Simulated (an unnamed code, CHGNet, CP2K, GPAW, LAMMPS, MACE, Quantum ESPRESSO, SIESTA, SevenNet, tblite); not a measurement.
# From one method to another: forces in water on Al(111) at 330 K (96 atoms)

20 H2O placed at random, at 0.997 g/cm³, on a fixed slab of Al(111), 3 layers of 3 x 4 atoms, a = 4.05 Å, under 10 Å of vacuum; overlaps pushed apart, then 10 ps at 400 K with 12-6 metals of Heinz, Vaia, Farmer and Naik (J. Phys. Chem. C 112, 17281 (2008)); SPC/E water (Berendsen, Grigera and Straatsma, J. Phys. Chem. 91, 6269 (1987)). Snapshot after 20 ps at 330 K and fixed volume.

Two calculations on one geometry. First: Kohn-Sham DFT, PBE, SSSP efficiency 1.3.0 pseudopotentials, plane waves; sssp-1.3.0-efficiency; 60/480 Ry; levels smeared at 580 K (Quantum ESPRESSO 7.5; sssp-pbe-1.3.0-efficiency, cutoffs 60/480 Ry, Γ point). Second: Kohn-Sham DFT, r2SCAN, GTH-SCAN pseudopotentials, Gaussian and plane waves, DZVP-MOLOPT (UZH set), diagonalisation; SCAN potentials; DZVP-UZH(SCAN); 600/50 Ry; levels smeared at 580 K (CP2K 2026.2; Γ point).

Cell vectors (Å):

```
8.591 0.000 0.000
0.000 9.920 0.000
0.000 0.000 23.017
```

Atom, position (Å) and force of the first calculation (eV/Å):

```
1 Al 1.432 0.827 0.000 0.091 -0.062 0.523
2 Al 4.296 0.827 0.000 -0.065 -0.007 0.481
3 Al 7.160 0.827 0.000 -0.035 -0.118 0.461
4 Al 0.000 3.307 0.000 -0.020 -0.029 0.526
5 Al 2.864 3.307 0.000 -0.014 -0.025 0.488
6 Al 5.728 3.307 0.000 0.023 0.015 0.466
7 Al 1.432 5.787 0.000 0.028 0.000 0.442
8 Al 4.296 5.787 0.000 -0.009 -0.041 0.457
9 Al 7.160 5.787 0.000 -0.023 0.017 0.412
10 Al 0.000 8.267 0.000 -0.001 0.015 0.470
11 Al 2.864 8.267 0.000 -0.063 -0.049 0.460
12 Al 5.728 8.267 0.000 0.066 -0.028 0.442
13 Al 0.000 1.653 2.338 0.001 -0.013 0.017
14 Al 2.864 1.653 2.338 0.037 -0.004 -0.048
15 Al 5.728 1.653 2.338 -0.036 0.002 -0.005
16 Al 1.432 4.133 2.338 0.044 0.001 -0.021
17 Al 4.296 4.133 2.338 0.010 -0.025 0.022
18 Al 7.160 4.133 2.338 -0.035 -0.060 -0.062
19 Al 0.000 6.614 2.338 0.061 0.054 0.013
20 Al 2.864 6.614 2.338 -0.060 -0.019 -0.035
21 Al 5.728 6.614 2.338 0.000 0.013 -0.006
22 Al 1.432 9.094 2.338 -0.047 0.012 -0.018
23 Al 4.296 9.094 2.338 -0.007 0.040 -0.039
24 Al 7.160 9.094 2.338 0.019 -0.009 -0.049
25 Al 0.000 0.000 4.676 -0.034 0.118 -0.624
26 Al 2.864 0.000 4.676 -0.111 -0.111 -1.050
27 Al 5.728 0.000 4.676 0.092 0.125 -0.332
28 Al 1.432 2.480 4.676 -0.029 0.040 -0.669
29 Al 4.296 2.480 4.676 -0.038 0.025 -0.864
30 Al 7.160 2.480 4.676 0.075 -0.034 -0.694
31 Al 0.000 4.960 4.676 0.091 -0.096 -0.711
32 Al 2.864 4.960 4.676 -0.068 -0.072 -0.511
33 Al 5.728 4.960 4.676 -0.122 -0.119 -0.952
34 Al 1.432 7.440 4.676 0.016 0.043 -0.740
35 Al 4.296 7.440 4.676 0.090 0.129 -0.797
36 Al 7.160 7.440 4.676 -0.057 0.099 -0.716
37 O 6.290 3.516 12.144 -0.305 0.166 0.741
38 H 5.717 3.759 11.362 -0.278 -0.125 0.479
39 H 5.794 3.707 12.992 0.531 -0.160 -1.356
40 O 2.577 2.082 11.566 -0.230 -0.033 0.610
41 H 3.376 2.532 11.169 -0.604 0.114 0.057
42 H 1.997 2.765 12.012 0.553 -0.535 -0.968
43 O 0.189 7.084 10.898 0.279 -0.738 -0.149
44 H 0.186 6.234 11.424 0.594 0.409 -0.724
45 H 0.615 6.923 10.008 -0.366 -0.118 0.964
46 O 3.403 6.186 9.922 0.376 -0.110 1.222
47 H 3.503 6.580 9.009 0.237 0.073 0.587
48 H 3.972 6.694 10.568 -0.587 -0.454 -1.094
49 O 3.577 9.903 9.878 -0.162 0.134 0.588
50 H 2.978 0.624 10.358 1.129 -0.375 0.159
51 H 4.490 0.010 10.286 -0.985 0.464 -0.306
52 O 0.727 7.769 7.813 -0.443 0.350 0.424
53 H 0.220 7.184 7.181 0.049 0.680 0.569
54 H 0.157 8.546 8.080 0.650 -1.016 -0.681
55 O 5.985 0.890 7.373 -0.216 0.367 -0.144
56 H 5.878 9.838 7.583 0.359 0.398 0.369
57 H 6.824 1.232 7.794 -0.160 -0.941 -0.248
58 O 0.373 4.313 8.456 -0.137 -0.096 0.059
59 H 8.529 3.422 8.326 0.260 0.778 -0.091
60 H 8.451 5.010 7.956 -0.202 -0.555 0.493
61 O 6.242 7.851 10.939 -0.285 0.336 0.292
62 H 6.281 8.699 11.468 0.102 -0.826 -0.578
63 H 7.086 7.333 11.079 -0.403 0.834 -0.223
64 O 4.366 3.484 10.160 0.244 0.068 -0.119
65 H 4.689 3.224 9.250 -0.395 0.627 0.732
66 H 3.772 4.285 10.086 0.657 -0.061 -0.487
67 O 5.504 3.567 7.351 0.019 0.191 0.443
68 H 5.563 2.569 7.347 -0.451 0.383 -0.181
69 H 4.545 3.845 7.303 0.240 -0.602 0.070
70 O 3.445 7.343 7.624 -0.199 -0.365 -0.202
71 H 2.468 7.543 7.697 0.143 0.119 -0.379
72 H 3.594 6.678 6.893 -0.399 0.407 0.221
73 O 2.830 3.690 7.481 -0.198 0.011 0.085
74 H 2.061 4.255 7.780 0.117 -0.963 0.012
75 H 2.578 2.724 7.541 0.139 0.701 -0.021
76 O 8.366 1.470 8.297 0.963 0.152 0.744
77 H 0.591 1.292 7.749 -0.426 -0.105 0.592
78 H 8.567 1.296 9.261 -0.016 -0.023 -1.030
79 O 7.256 6.056 7.255 -0.162 -0.426 -0.031
80 H 6.663 5.327 6.911 0.299 0.581 0.474
81 H 6.699 6.845 7.514 -0.310 -0.146 0.189
82 O 2.573 0.730 7.488 -0.439 0.335 0.268
83 H 3.265 0.376 6.859 -0.309 0.272 0.813
84 H 2.775 0.417 8.416 0.825 -0.146 -0.641
85 O 6.388 0.829 11.140 -0.117 0.172 0.127
86 H 6.232 1.707 11.592 0.473 -0.738 -0.187
87 H 7.349 0.570 11.237 -0.439 0.476 0.157
88 O 0.510 4.072 11.410 -0.546 0.348 -0.058
89 H 8.190 3.753 11.668 0.593 0.444 -0.472
90 H 0.521 4.302 10.437 -0.312 -0.547 0.589
91 O 5.850 8.218 8.096 0.371 0.084 0.276
92 H 4.864 8.093 7.979 0.321 -0.229 0.286
93 H 6.080 8.164 9.067 -0.500 -0.009 -0.072
94 O 0.331 9.815 11.313 0.957 -0.020 -0.193
95 H 0.349 8.817 11.251 0.325 0.558 0.090
96 H 1.264 0.239 11.412 -1.096 -0.396 0.113
```

Q: Give the forces of the second method.

Atom and force (eV/Å):

```
1 0.094 -0.069 0.686
2 -0.069 0.004 0.626
3 -0.035 -0.135 0.625
4 -0.023 -0.033 0.679
5 -0.004 -0.026 0.638
6 0.014 0.009 0.619
7 0.012 0.000 0.590
8 -0.010 -0.054 0.611
9 -0.006 0.025 0.565
10 0.001 0.013 0.619
11 -0.070 -0.056 0.614
12 0.070 -0.035 0.597
13 -0.002 -0.026 0.020
14 0.038 0.000 -0.050
15 -0.037 -0.001 -0.008
16 0.049 0.002 -0.018
17 0.010 -0.019 0.025
18 -0.036 -0.065 -0.067
19 0.063 0.058 0.015
20 -0.054 -0.024 -0.035
21 -0.008 0.011 -0.003
22 -0.057 0.023 -0.018
23 -0.004 0.042 -0.037
24 0.026 0.003 -0.045
25 -0.036 0.147 -0.742
26 -0.102 -0.127 -1.213
27 0.086 0.117 -0.471
28 -0.037 0.033 -0.799
29 -0.044 0.021 -1.025
30 0.088 -0.040 -0.830
31 0.088 -0.113 -0.845
32 -0.066 -0.055 -0.660
33 -0.130 -0.109 -1.157
34 0.023 0.041 -0.884
35 0.097 0.128 -0.939
36 -0.070 0.118 -0.879
37 -0.440 0.173 0.676
38 -0.090 -0.169 0.766
39 0.595 -0.189 -1.578
40 -0.220 0.234 0.469
41 -0.904 -0.032 0.239
42 0.769 -0.696 -1.091
43 0.413 -0.997 -0.324
44 0.629 0.619 -0.885
45 -0.435 -0.156 1.189
46 0.505 0.109 1.033
47 0.260 -0.049 0.948
48 -0.717 -0.536 -1.290
49 -0.127 0.261 0.787
50 1.359 -0.547 0.027
51 -1.216 0.491 -0.384
52 -0.678 0.276 0.315
53 0.182 0.905 0.776
54 0.714 -1.185 -0.765
55 -0.049 0.162 -0.037
56 0.436 0.749 0.337
57 -0.495 -1.110 -0.370
58 -0.354 -0.121 -0.126
59 0.317 1.085 -0.104
60 -0.062 -0.813 0.637
61 -0.063 0.593 0.295
62 0.146 -1.083 -0.688
63 -0.717 1.032 -0.229
64 0.182 0.303 -0.321
65 -0.515 0.701 0.948
66 0.778 -0.315 -0.539
67 -0.165 0.083 0.524
68 -0.567 0.722 -0.187
69 0.573 -0.722 0.087
70 -0.532 -0.439 -0.506
71 0.438 0.060 -0.432
72 -0.473 0.584 0.453
73 -0.550 0.079 0.209
74 0.346 -1.140 -0.066
75 0.163 0.993 0.000
76 1.328 0.010 0.852
77 -0.647 -0.070 0.750
78 -0.024 0.021 -1.248
79 -0.381 -0.340 -0.030
80 0.444 0.815 0.640
81 -0.182 -0.434 0.100
82 -0.391 0.202 0.360
83 -0.436 0.317 1.082
84 0.802 -0.082 -0.989
85 0.086 0.333 0.109
86 0.559 -1.024 -0.329
87 -0.789 0.641 0.158
88 -0.734 0.369 -0.311
89 0.879 0.529 -0.616
90 -0.344 -0.630 0.914
91 0.223 -0.057 0.510
92 0.612 -0.133 0.395
93 -0.615 0.015 -0.315
94 1.204 -0.313 -0.242
95 0.375 0.917 0.137
96 -1.333 -0.551 0.112
```

The two sets differ by 149 meV/Å r.m.s., 35 % of the r.m.s. force of the Quantum ESPRESSO run. The network of contacts between molecules at the start is that of the classical potential that made the cell, and needn't be the one that DFT or experiment would give. The electronic-structure runs sample only Γ, in a cell whose shortest periodic width is 9 Å.

Measured cost (Al9H10O5, 96 atoms, k-mesh 1×1×1), on shared hosts:

| program | run | level | basis | hardware | wall time |
| --- | --- | --- | --- | --- | --- |
| Quantum ESPRESSO's pw.x | SCF | PBE | – | 4 MPI ranks of Arm Neoverse N1 | 16 min |

[Logs are printed without paths, hosts, clocks, repeated set-up lines and the standing remarks that a program may print on its own settings, such as how far it seeks lower states.]

[Hosts, paths, dates, database ids (printed as entryN), source tags and the programs' standing remarks are cut or masked in the printed files.]
